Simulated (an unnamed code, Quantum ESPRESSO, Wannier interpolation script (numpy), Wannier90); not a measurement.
# Spin Hall response of ZnAu

How well does ZnAu turn a charge current into a spin current?

Program: the unnamed code. Level of theory: PBE, plane waves, spinors with spin–orbit coupling; Wannier interpolation. Results are calculated unless marked as measured.

This is a report of a sequence of runs, with most program output left out.

## 1. The structure

The structure is cubic, space group Pm-3m (No. 221). The conventional cell has a = 3.147 Å, b = 3.147 Å, c = 3.147 Å, α = 90.00°, β = 90.00°, γ = 90.00°. Zn has 8 Au at 2.73 Å nearest. Nearest to Au lie 8 Zn at 2.73 Å. Farther neighbours are not listed.

The cell is taken from the Crystallography Open Database. 

## 2. The state with spin–orbit coupling

Without spin–orbit coupling the spin Hall conductivity of a non-magnetic crystal vanishes, so the run uses two-component states. It also sets the energy scale for the windows of the Wannier step. A path through the zone is solved too, as a test for the model.

Input file input.yaml:

```yaml
crystal:
  lattice:
    - [3.147, 0.0, 0.0]
    - [0.0, 3.147, 0.0]
    - [0.0, 0.0, 3.147]
  atoms:
    - { symbol: Zn, position: [0.5, 0.5, 0.5] }
    - { symbol: Au, position: [0.0, 0.0, 0.0] }
kpoints:
  mp_grid: { grid: [7, 7, 7] }
  band_path:
    path:
      - [0.0, 0.0, 0.0]
      - [0.0, 0.5, 0.0]
      - [0.5, 0.5, 0.0]
      - [0.0, 0.0, 0.0]
      - [0.5, 0.5, 0.5]
      - [0.0, 0.5, 0.0]
    npoints: 15
scf:
  occupations: { method: fermi_dirac, width: 0.05 }
  n_extra_bands: 15
  max_iter: 120
  mixing: { algorithm: anderson, beta: 0.7, ndim: 4 }
hamiltonian:
  xc: pbe
magnetization:
  noncollinear: true
  spin_orbit: true
output:
  write_bands: true
  eigenvalues: true
checkpoint:
  write: ck
basis:
  ecutrho_ratio: 12
```

Started as:

```
> dft run input.yaml --threads 2 --pin off --max-ram 6144MiB --backend cpu --events-out ev --progress --plain --runs-dir out
```

The job ended after 8.1 s (2 threads of Arm Neoverse V2, shared host; peak memory 0.47 GiB).

This step gave:

| Property | Result |
| --- | --- |
| Fermi energy | 17.28 eV |

The run, held to time reversal, converged; its Fermi energy lies at 17.28 eV on this program's zero.

## 3. Wannier functions

The dense sums are done on a tight-binding model made from this coarse mesh. The frozen window covers the Fermi energy, where the model has to be best; the outer window reaches high to give the trial orbitals states to project on.

Trial orbitals: Zn 4s, Zn 4p, Zn 3d, Au 6s, Au 6p and Au 5d (36 spinor functions). The windows are counted from the Fermi energy of the run before: outer to 39.9 eV above it, frozen to 3.0 eV.

input.yaml, the sections that differ from step 2:

```yaml
kpoints:
  mp_grid: { grid: [7, 7, 7] }
checkpoint:
  read: ck
output:
  wannier:
    kmesh: [4, 4, 4]
    projections:
      - { species: Zn, l: s, shell: 4 }
      - { species: Zn, l: p, shell: 4 }
      - { species: Zn, l: d, shell: 3 }
      - { species: Au, l: s, shell: 6 }
      - { species: Au, l: p, shell: 6 }
      - { species: Au, l: d, shell: 5 }
    seedname: w
    disentanglement: { window: [6.3, 57.16], frozen_window: [6.3, 20.28] }
# crystal, scf, hamiltonian, magnetization, basis: as in step 2
```

The job ended after 16 s (2 threads; peak memory 0.64 GiB; 30 s of CPU time).

The run warns that some states missed the solver's threshold; the test on the path below shows whether that reached the model.

The run wrote the overlaps, projections and energies for the next step.

## 4. Berry-phase sums

Now the model is summed over the zone. Several meshes show the convergence; the finer ones use the symmetry of the state to skip equivalent points.

A script picks the subspace from the projections, lowers the spread by a short descent, and takes spin and orbital operators from the orthonormalised projections. Pairs of states closer than 0.02 eV are damped in the spin and orbital sums (the key broadening serves the optics alone). Meshes are rounded to multiples of the Wannier mesh, and the results are averaged over the point group, which imposes its zeros and equalities. The tops of the windows are set anew from the energies on the Wannier mesh. The key l_leaves_out drops the listed p shells from the orbital operator. 

Input file berry.in:

```
seed = w
model = projections
fermi_energy = 17.28066
temperature = 100
threads = 2
electrons = 23
meshes = 24 24 24  52 52 52  80 80 80
reduce_mesh = true
outer_window = 6.3 56.82
frozen_window = 6.3 20.28
subspace_iterations = 15
spread_steps = 150
start = atomic
l_leaves_out = 2 5  # p shells of the metals
broadening = 0.1
bands_file = bands.tsv
path = 0 0 0  0 0.5 0  0.5 0.5 0  0 0 0  0.5 0.5 0.5  0 0.5 0
check_window = 1.5
```

Started as:

```
> python berry.py berry.in
```

Run time: 54 s. Hardware: 2 threads; peak memory 0.33 GiB; 1.7 min of CPU time.

The model misses the run's bands near the Fermi energy by more than 50 meV r.m.s. or 400 meV, so its sums are not taken as properties.

This step gave:

- least singular value of the projections: 0.1060
- miss along the path near the Fermi energy, r.m.s.: 0.1129 eV
- miss along the path near the Fermi energy, largest: 0.2974 eV

## 5. A variant

One choice of the model is changed to see whether the results hang on it: no averaging over the point group.

Changes to berry.in since step 4:

```diff
@@ -6,4 +6,3 @@
 electrons = 23
-meshes = 24 24 24  52 52 52  80 80 80
-reduce_mesh = true
+meshes = 24 24 24
 outer_window = 6.3 56.82
@@ -15,2 +14,4 @@
 broadening = 0.1
+symmetrise = false
+reduce_mesh = false
 bands_file = bands.tsv
```

Started as:

```
> python berry.py berry.in
```

It took 30 s on 2 threads; peak memory 0.32 GiB.

This step gave:

* gauge-invariant spread: 22.08 Å²
* miss along the path near the Fermi energy, r.m.s.: 0.1129 eV
* miss along the path near the Fermi energy, largest: 0.2974 eV
* total spread: 36.14 Å²

The miss along the path goes from 113 to 113 meV r.m.s. That is beyond the limits, so its sums don't count.

## 6. A variant

One choice of the model is changed to see whether the results hang on it: a narrow outer window.

Changes to berry.in since step 5:

```diff
@@ -6,4 +6,4 @@
 electrons = 23
-meshes = 24 24 24
-outer_window = 6.3 56.82
+meshes = 24 24 24  52 52 52
+reduce_mesh = true
 frozen_window = 6.3 20.28
@@ -14,4 +14,3 @@
 broadening = 0.1
-symmetrise = false
-reduce_mesh = false
+outer_window = 6.3 35.49
 bands_file = bands.tsv
```

Started as:

```
> python berry.py berry.in
```

Wall time 31 s (2 threads); peak memory 0.32 GiB; 53 s of CPU time.

Read from the output:

```yaml
gauge_invariant_spread: 32.66 Å²
miss_along_the_path_near_the_fermi_energy_r_m_s: 0.1083 eV
miss_along_the_path_near_the_fermi_energy_largest: 0.2651 eV
total_spread: 51.90 Å²
```

The miss along the path goes from 113 to 108 meV r.m.s. That is beyond the limits, so its sums don't count.

## 7. Outcome

```
Hall conductivities : none obtained
```

No Hall value is taken from this chain: the model missed its limits, as told above.

[Logs and program files are shortened in this print: banners, set-up blocks, solver, clock and traceback lines can be left out without a mark of their own.]

[Logs are printed without paths, hosts, clocks, repeated set-up lines and the standing remarks that a program may print on its own settings, such as how far it seeks lower states.]

[Hosts, paths, dates, database ids (printed as entryN), source tags and the programs' standing remarks are cut or masked in the printed files.]

[Where a cell is said to come from a database of computed structures, the database is the Materials Project.]

[Lattice constants of own cells that a recipe calls measured were typed without a cited source.]

[This study's Quantum ESPRESSO runs used version 7.5.]
